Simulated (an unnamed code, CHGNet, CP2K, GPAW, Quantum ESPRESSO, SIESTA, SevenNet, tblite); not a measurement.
**Other levels on void in Rb2H4Pd (98 atoms)**

The cell holds 98 atoms: 28 Rb, 56 H and 14 Pd. Its edges and angles: a = 11.654 Å, b = 11.654 Å, c = 16.990 Å, α = 90.0°, β = 90.0°, γ = 90.0°. It derives from Rb2H4Pd (P4_2/mnm (measured, COD)), repeated 2×2×2. P4_2/mnm (COD entry) Rb2H4Pd (cell 5.827, 5.827, 8.495, 90, 90, 90), 2 x 2 x 2 conventional cells, the 4 Rb, 8 H, 2 Pd nearest the centre removed; not relaxed, displaced by a Gaussian of 0.02 Å. Then every atom was moved at random, 0.02 Å r.m.s. a Cartesian component (hydrogen 0.6 of that). Nearest the centre at fractional (0.520, 0.540, 0.507): Rb44 at 3.77 Å, Rb31 at 3.90 Å, Rb68 at 3.92 Å, Rb55 at 4.05 Å, H73 at 4.66 Å, H48 at 4.73 Å, H37 at 4.81 Å, H74 at 4.91 Å.

Geometry: as built.

The reference, a calculation:

| Property | Result |
| --- | --- |
| method | Kohn-Sham DFT, PBE, SSSP efficiency 1.3.0 pseudopotentials, plane waves (Quantum ESPRESSO 7.5); sssp-pbe-1.3.0-efficiency, cutoffs 45/360 Ry, Γ point |
| r.m.s. force component | 0.3605 eV/Å |
| longest force | 2.036 eV/Å |
| pressure | 0.0007 GPa |
| time | 6.1 min on 4 MPI ranks of Arm Neoverse V2, shared host |
| CPU time | 25 min |

In doubt: a PseudoDojo file used here is known to give poor structures and forces (SIESTA), which bears on pressures, cells, forces and phonons.

Q: Estimate the differences from the reference, the CPU time and the memory of each run.
- GPAW PBE, LCAO dzp, h 0.2 Å (GPAW 26.7.0; 1 thread)
- CHGNet 0.3.0 potential (CHGNet 0.3.0; 1 thread)
- CP2K PBE, DZVP-MOLOPT-SR, 300/50 Ry, diagonalisation (CP2K 2026.2; 2 threads)
- CP2K PBE, DZVP-MOLOPT-SR, 600/50 Ry, diagonalisation (CP2K 2026.2; 2 threads)
- SIESTA PBE, DZP, shift 0.005 Ry, mesh 300 Ry (SIESTA 5.4.2; 2 MPI ranks)
- SIESTA PBEsol, DZP, shift 0.01 Ry, mesh 300 Ry (SIESTA 5.4.2; 2 MPI ranks)
- QE PBE, sssp-1.3.0-efficiency, 30/240 Ry (Quantum ESPRESSO 7.5; 4 MPI ranks)
- SevenNet 0 potential (SevenNet 0; 1 thread)
- SIESTA PBE, DZP, shift 0.01 Ry, mesh 300 Ry (SIESTA 5.4.2; 2 MPI ranks)
- tblite GFN1-xTB (tblite 0.8.0; 1 thread)

Differences are against the plane-wave reference, forces as r.m.s. over components; share is that over the reference's r.m.s. force, slope the least-squares factor from reference forces to these. Total energies of different programs have different zeros and aren't compared.

| run | Δ force, r.m.s. (meV/Å) | share (%) | slope | Δ pressure (GPa) | cores | CPU time | memory (GiB) |
| --- | --- | --- | --- | --- | --- | --- | --- |
| reference | - | - | - | - | 4 | 25 min | 3.8 |
| GPAW PBE, LCAO dzp, h 0.2 Å | 41.2 | 11.4 | 0.984 | - | 1 | - | - |
| CHGNet 0.3.0 potential | 184 | 51.0 | 0.752 | -0.182 | 1 | - | - |
| CP2K PBE, DZVP-MOLOPT-SR, 300/50 Ry, diagonalisation (coarse) | 54.3 | 15.1 | 1.083 | -0.19 | 2 | - | - |
| CP2K PBE, DZVP-MOLOPT-SR, 600/50 Ry, diagonalisation | 54.4 | 15.1 | 1.084 | -0.191 | 2 | - | - |
| SIESTA PBE, DZP, shift 0.005 Ry, mesh 300 Ry | 45.5 | 12.6 | 1.003 | 0.700 | 2 | - | - |
| SIESTA PBEsol, DZP, shift 0.01 Ry, mesh 300 Ry | 60.7 | 16.8 | 1.113 | -0.755 | 2 | - | - |
| QE PBE, sssp-1.3.0-efficiency, 30/240 Ry (coarse) | 14.3 | 3.98 | 0.974 | -16.0 | 4 | 14 min | 2.2 |
| SevenNet 0 potential | 142 | 39.5 | 0.900 | 0.0522 | 1 | - | - |
| SIESTA PBE, DZP, shift 0.01 Ry, mesh 300 Ry | 33.8 | 9.37 | 1.060 | 0.304 | 2 | - | - |
| tblite GFN1-xTB | 223 | 61.8 | 0.756 | -5.27 | 1 | - | - |

Rows marked coarse were listed beforehand as settings not expected to be converged; some can still land near the reference.

CPU time is summed over cores on a shared host, where runs went side by side, so it is rough. Memory under MPI is the largest rank's times the ranks.

The PBE runs in local orbitals, coarse settings apart, differ by 9.4 % (SIESTA PBE, DZP, shift 0.01 Ry, mesh 300 Ry) to 15 % (CP2K PBE, DZVP-MOLOPT-SR, 600/50 Ry, diagonalisation); basis, grid and potentials can all enter. Tight binding differs by 62 % (tblite GFN1-xTB); it is another model, with fitted parameters of its own, and the xTB methods hold dispersion. Machine-learned potentials differ by 39 % (SevenNet 0 potential) to 51 % (CHGNet 0.3.0 potential); they were trained on other programs' data. Among those trained on PBE data the slope goes as low as 0.75, with a correlation of 0.86, so directions differ as well as sizes. Rows with another functional or a dispersion term differ by 17 % (SIESTA PBEsol, DZP, shift 0.01 Ry, mesh 300 Ry), which mixes the change of model with differences of basis and potentials. Periodic xTB results under one method name differ between programs and library versions. Machine-learned potentials mimic data converged in k, so the reference's own k-point error enters their differences. The runs have no spin polarisation, so any moments at edges, vacancies or dangling bonds can't form. The electronic-structure runs sample only Γ, in a cell whose shortest periodic width is 12 Å, which is coarse for a cell with partly filled levels.

[Hosts, paths, dates, database ids (printed as entryN), source tags and the programs' standing remarks are cut or masked in the printed files.]
